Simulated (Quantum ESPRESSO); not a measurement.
# Density vectors, real-space grid and wave-function memory for a plane-wave calculation of CeO₂

Before a plane-wave calculation of ceria is sent to a machine, its size should be known: how many Fourier components describe the electron density, how many grid points the Fourier transforms run over, and how much memory the wave functions claim. All three follow from the cell, the two cutoffs and the numbers of states, k-points and spins.

The crystal has the fluorite structure, and the starting structure came from the Crystallography Open Database. The cell of six atoms is twice the primitive one.

| quantity | symbol | value | unit | origin |
| --- | --- | --- | --- | --- |
| volume of the cell | $V$ | 79.05 | Å³ | from the cell |
| length of cell vector 1 | $∣a_1∣$ | 3.824 | Å | from the cell |
| length of cell vector 2 | $∣a_2∣$ | 3.824 | Å | from the cell |
| length of cell vector 3 | $∣a_3∣$ | 7.647 | Å | from the cell |
| cutoff of the wave functions | $E_c$ | 748.3 | eV | setting of the run |
| cutoff of the density | $E_\rho$ | 5986 | eV | setting of the run |
| potentials | $\text{set}$ | SSSP 1.3 efficiency PBE | – | setting of the run |
| states at each k-point | $N_b$ | 34 | – | computed [1] |
| irreducible k-points | $N_k$ | 35 | – | computed [1] |
| spin channels | $N_s$ | 2 | – | setting of the run |
| hardware | $\text{host}$ | Arm Neoverse V1, 2 processes in 2 pools of k-points | – | computed [1] |

[1] Computed: Quantum ESPRESSO 7.5, DFT, PBE+U, plane waves with SSSP 1.3 efficiency PBE potentials, no spin-orbit coupling.

Constants: $\hbar^2/2m_0$ = 3.81 eV Å².

## A student's solution (contains an error)

*The vectors kept in the calculation fill a sphere in reciprocal space. Each vector owns a volume $(2\pi)^3/V$, so the number in a sphere of radius $G$ is $VG^3/6\pi^2$. The radius follows from the cutoff, $G^2=E_c/(\hbar^2/2m_0)$:*

$$
N_G=\frac{79.05\times(748.3/3.81)^{3/2}}{6\pi^2}=3674
$$

*The density therefore needs 3674 reciprocal-lattice vectors.*

## Tutor's comments: the density reaches further than the wave functions

The counting law is right, but the cutoff belongs to the wave functions. The student has found the number of plane waves in one wave function and called it the number of vectors in the density.

A periodic function is a sum of terms $e^{i\mathbf G\cdot\mathbf r}$. In a wave function, the terms are kept up to a radius $G_c$ set by $\hbar^2G_c^2/2m_0=E_c$. The density contains $\psi^*\psi$, whose terms carry differences $\mathbf G-\mathbf G'$. These reach a length $2G_c$, and since the energy goes as the square of the length, the density needs

$$
E_\rho=4E_c .
$$

That suffices for the product alone. Ultrasoft and PAW potentials add augmentation charges close to the nuclei, which vary more sharply and call for a larger ratio. Here it is

$$
\frac{E_\rho}{E_c}=\frac{5986\ \text{eV}}{748.3\ \text{eV}}=8.00 .
$$

## Counting vectors in the two spheres

The radius of the density sphere is

$$
G_\rho=\sqrt{\frac{E_\rho}{\hbar^2/2m_0}}
=\sqrt{\frac{5986\ \text{eV}}{3.81\ \text{eV Å}^2}}
=39.637\ \text{Å}^{-1}.
$$

Dividing the volume of the sphere by the volume owned by each vector gives

$$
N_G=\frac{4\pi G_\rho^3/3}{(2\pi)^3/V}=\frac{VG_\rho^3}{6\pi^2}
=\frac{79.05\times39.637^3}{6\pi^2}
=\frac{4.923\times10^6}{6\pi^2}=83130 .
$$

The one approximation is that a count of lattice points is replaced by a volume.

At a k-point the condition is $\hbar^2|\mathbf k+\mathbf G|^2/2m_0\le E_c$. This shifts the centre of the sphere but leaves its volume unchanged. As the count goes as the cutoff to the power 3/2,

$$
N_{pw}=\frac{N_G}{(E_\rho/E_c)^{3/2}}=\frac{83130}{8.00^{3/2}}=3670 .
$$

This is the student's number, apart from rounding.

## The grid that holds the density sphere

A reciprocal-lattice vector obeys $\mathbf G\cdot\mathbf a_i=2\pi m_i$ with integer $m_i$. A scalar product cannot exceed the product of the lengths, so $|m_i|\le G_\rho|\mathbf a_i|/2\pi$. The bounds, before rounding down, are

$$
m_1=m_2=\frac{39.637\times3.824}{2\pi}=24.12,\qquad
m_3=\frac{39.637\times7.647}{2\pi}=48.24 .
$$

Indices from $-m_i$ to $m_i$ need $2m_i+1$ points, hence 49, 49 and 97. Fast Fourier transforms work best on products of small primes, so each number is raised to the next one with no prime factor above 5:

$$
n_1=n_2=50,\qquad n_3=100 .
$$

The sphere fills a share

$$
f=\frac{83130}{50\times50\times100}=0.333
$$

of the grid. This is where the error could have been noticed: the student's count would fill between one and two per cent. A sphere in a rectangular box fills at most $\pi/6$, about one half. The skewed cell and the rounding up of the grid lower that share to one third, but they cannot empty the grid almost completely.

## Memory of the wave functions

Each coefficient is a complex number in double precision and takes 16 bytes. One k-point and spin needs $16N_{pw}N_b=1.996\times10^6$ bytes. For all of them,

$$
M_\psi=\frac{16N_{pw}N_bN_kN_s}{2^{20}}
=\frac{16\times3670\times34\times35\times2}{2^{20}}
=133\ \text{MiB}.
$$

| step | symbol | value | unit |
| --- | --- | --- | --- |
| ratio of the cutoffs | $E_\rho/E_c$ | 8.00 | – |
| radius of the density sphere | $G_\rho$ | 39.637 | 1/Å |
| vectors in the density sphere | $N_G$ | 83130 | – |
| plane waves per k-point | $N_{pw}$ | 3670 | – |
| largest index along vector 1, before rounding down | $m_1$ | 24.12 | – |
| grid points along vector 1 | $n_1$ | 50 | – |
| largest index along vector 2, before rounding down | $m_2$ | 24.12 | – |
| grid points along vector 2 | $n_2$ | 50 | – |
| largest index along vector 3, before rounding down | $m_3$ | 48.24 | – |
| grid points along vector 3 | $n_3$ | 100 | – |
| share of the grid that the density sphere fills | $f$ | 0.333 | – |
| wave functions at all k-points and spins | $M_\psi$ | 133 | MiB |

## Counts and peak memory in the full run

The reference is a PBE+U calculation with Quantum ESPRESSO, using the same cell and cutoffs.

| quantity | model | reference value | unit | model less reference |
| --- | --- | --- | --- | --- |
| vectors of the density, against the program's count | 83130 | 83149 (a) | – | −19 (−0.0 %) |
| grid along vector 1, against the grid used | 50 | 50 (a) | – | 0 |
| grid along vector 2, against the grid used | 50 | 50 (a) | – | 0 |
| grid along vector 3, against the grid used | 100 | 100 (a) | – | 0 |
| wave functions, beside the peak memory of the run | 133 | 1200 (a) | MiB | −1070 (factor 0.11) |

(a) Full calculation, as in [1].

The vector counts agree. The difference of 19 is no larger than the rounding of $E_\rho$ and the scatter of lattice points about the volume estimate allow. The agreement tests the geometry and the bookkeeping, not the electronic structure of ceria.

The grids agree exactly, though with little to spare. The bounds lie only just above 24 and 48, so a cell shorter by a little over half a per cent in every direction would give 48, 48 and 96 points at the same cutoff. A change of lattice constant of that size is common between functionals.

The peak memory is a different quantity from $M_\psi$, and the gap of 1070 MiB is not an error in the count of coefficients. Wave functions may also be kept on disk, so even the 133 MiB need not all be in memory at once. One complex array on the full grid takes about 4 MB, so a few dozen of them would not close the gap.

A likelier main cause, conjectured here, is the table of augmentation charges. It has an entry for each pair of projectors and each density vector, about 1.3 MB per pair. If cerium has two projectors for every s, p, d and f component, there are 32 projectors and some five hundred pairs. Held whole, that table would take roughly 0.7 GB.

For this small cell, then, the wave functions are a poor guide to the memory to request. Raising $E_\rho$ alone enlarges the grids and the augmentation tables, while raising $E_c$ enlarges the wave functions and every matrix operation on them.

## A neighbouring quantity: plane waves at each k-point

The same law predicts the number of plane waves at each separate k-point. The shifted spheres have equal volumes but enclose slightly different sets of lattice points. Comparing their actual counts with $N_{pw}$ would test the number on which the memory estimate rests, and would show how far the volume estimate scatters for the smaller sphere.

Measured cost: 7.5 min on 2 MPI ranks of Arm Neoverse V1, shared host (Quantum ESPRESSO's pw.x, SCF, PBE+U, spin-polarised, CeO2, 6 atoms, k-mesh 8×8×4, cutoff 748.3 eV).
